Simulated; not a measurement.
# Charge state +2 of F_N in AlN (F-43m), part 2 of 2

Aim: the structure, spin and electronic states of F_N in AlN (F-43m) with charge +2. The model is a cell of 54 host atoms with 1 N taken out and 1 F put in.

Plane-wave PAW DFT, r2SCAN and PBEsol; relaxation and single points of a defect supercell at fixed charge in a uniform background.

So far. Step 3 (Levels and charges at this geometry): Under r2SCAN at the first k-point of a 2×2×2 shifted mesh, the highest filled state is spread over 24 of 54 atoms, and the lowest empty one, 4.31 eV above it, is spread over 20 of 54 atoms.

## Step 3: Levels and charges at this geometry (continued)

Valence density in the ac plane at fractional y = 0.417, through the centre, with atoms of N and F within 0.45 Å of it. It is the smooth field of the valence electrons, not physical close to the nuclei.

Ten steps, logarithmic in the rise over the least value, from '_' (0 e/Å³) to '@' (10 e/Å³), each cell a mean:
```
..::--------::..__..::------::..__..::::------::..__
....................................................
----::..____..::::--::..______..::----::..______..::
==++==::..__..::--++==--::____..--==++==--..____..--
++##**++--....::==**##**==::....--++**##++--..__..--
++######++::..::==**####**==::..::++######++--....--
==**####++--::..--++######++--..::--**####**==::..::
::==++**++--::..::--++**++==--....::==++**++==::....
..::--------::..__..::------::..__..::--------::..__
....................................................
----::..______....::..________..::----::..______..::
==++==::..____..--==++--..____..--==++==--..____..--
++##**++--..__..==##%%##==..__..--++**##++--..__..--
++######==::....--##@@@@##--....::++######++--....--
==**####++--::..::++%%@@%%++::..::==**####**==::..::
::==++**++==::....::==****==::....::==++**++==::....
..::--------::..__....::--::....__..::--------::..__
......................________......................
----::..____..::----::..______..::----::..______..::
==++==::..__..::==++++--::____..--==++==--..____..--
++##**++::....::==**##**==::....--++**##++--......--
++####**==::..::==**####**==::..::++######++--....--
==**####++--::..--++######++--..::--**####**==::..::
::==++**++--::....--==++++==--....::==++**++==::....
```
Columns run along a (9.3 Å), rows up along c (9.3 Å). Atoms in or near the plane, at fractional coordinates: N at (0.08, 0.08), N at (0.08, 0.42), N at (0.08, 0.75), N at (0.42, 0.08), F at (0.42, 0.42), N at (0.42, 0.75), N at (0.75, 0.08), N at (0.75, 0.42), N at (0.75, 0.75).

## Step 4: Single point on the relaxed structure, PBEsol

PBEsol on the same structure is run to see how far the result rests on the functional, though not on the errors that semilocal functionals share.

Contents of qp2.pbesol/input.yaml:

```yaml
crystal:
  checkpoint: "../qp2.relax.run"
  host: checkpoint
total_charge: 2
basis:
  ecutwfc: 420
  xc_grid: 2
hamiltonian:
  xc: pbesol
  pseudopotentials: { kind: paw, paw: { folder: soft_1 }, xc_functional: pbe }
kpoints:
  mp_grid: { grid: [2, 2, 2], shift: [0.5, 0.5, 0.5] }
scf:
  occupations: { method: fermi_dirac, width: 0.01 }
  max_iter: 80
output:
  forces: true
  eigenvalues: true
  charged_corrections:
    epsilon: 4.64
    static_epsilon: 8.51
    defect_position: [0.416667, 0.416667, 0.416667]
checkpoint:
  write: "../qp2.pbesol.run"
  compress: false
  write_wavefunctions: false
  write_every: 100000
```

The run is started by

```sh
> dft run input.yaml --threads 4 --pin off --max-ram 7536MiB --backend cpu --events-out ev --progress --plain --runs-dir out
```

Run time: 19 s. Hardware: 4 threads of Arm Neoverse V2, shared host; peak memory 1.9 GiB.

Under PBEsol at a 2×2×2 shifted mesh the largest force component on this structure is 0.12 eV/Å, so it isn't at rest in these settings. Filled and empty levels lie 3.49 eV apart.

From the caveats of place-levels on the r2SCAN run of this state at a 2×2×2 shifted mesh, each cut to its opening words:

- charge +2: it parts from the run at its places by a charge that spreads by about 2.1 Å along one vector (1.3 Å or more is wide), by its potential at epsilon 4.64, taken [...]
- charge +2: its alignment with the host at atomic sites is doubtful: the mean over the far sites moves by -0.2693 eV from their farther parts to their nearer, more than [...]

## Step 5: What came out

```json
{"charge": "+2", "total moment": "none, the run has no spin polarisation", "energy gained in the first finished relaxation of this state as set up": "3.87 eV, from the randomly displaced start", "largest displacement from the ideal sites (r2SCAN)": "0.23 Å", "neighbours of F28 (r2SCAN)": "Al 2.11, Al 2.12, Al 2.12, Al 2.12, N 3.07, N 3.08, N 3.08, N 3.08, N 3.08, N 3.08, N 3.08, N 3.08, N 3.08, N 3.09 Å", "move of F28 off its site": "0.01 Å", "highest filled state at the first k-point": "spread over 24 of 54 atoms", "lowest empty state at the first k-point": "4.31 eV above it, spread over 20 of 54 atoms"}
```

What this shows: At charge +2 the cell relaxes by 3.87 eV from its start (a figure that depends in part on that start) in its first finished relaxation; after the last one (r2SCAN) atoms stand up to 0.23 Å from the ideal sites; at the first k-point the highest filled state is spread over 24 of 54 atoms and the lowest empty one lies 4.31 eV above it. place-levels (r2SCAN) holds charge +2 at 0 μB, and puts (+2/+1) at 3.21 eV above the valence top, with a gap of 3.92 eV. The energy fell by 3.870 eV from the randomly displaced start; against the sites as typed, Al27 ends farthest off, by 0.23 Å, once the mean shift is taken out. Against a neutral run at the same places, place-levels reads the difference in charge as wide (2.14 Å where it is widest against the cell, wide from 1.31 Å); the carrier so read can be that of either run. Limits: r2SCAN makes the gap too small and tends to spread out bound carriers.

[Logs are printed without paths, hosts, clocks, repeated set-up lines and the standing remarks that a program may print on its own settings, such as how far it seeks lower states.]

[Hosts, paths, dates, database ids (printed as entryN), source tags and the programs' standing remarks are cut or masked in the printed files.]

[A defect's name tells the site on which it was built; relaxed atoms can leave that site.]

[For some hosts the program warned that the k-mesh of the response run may be too coarse for force constants and the static dielectric constant; such warnings are not shown here.]
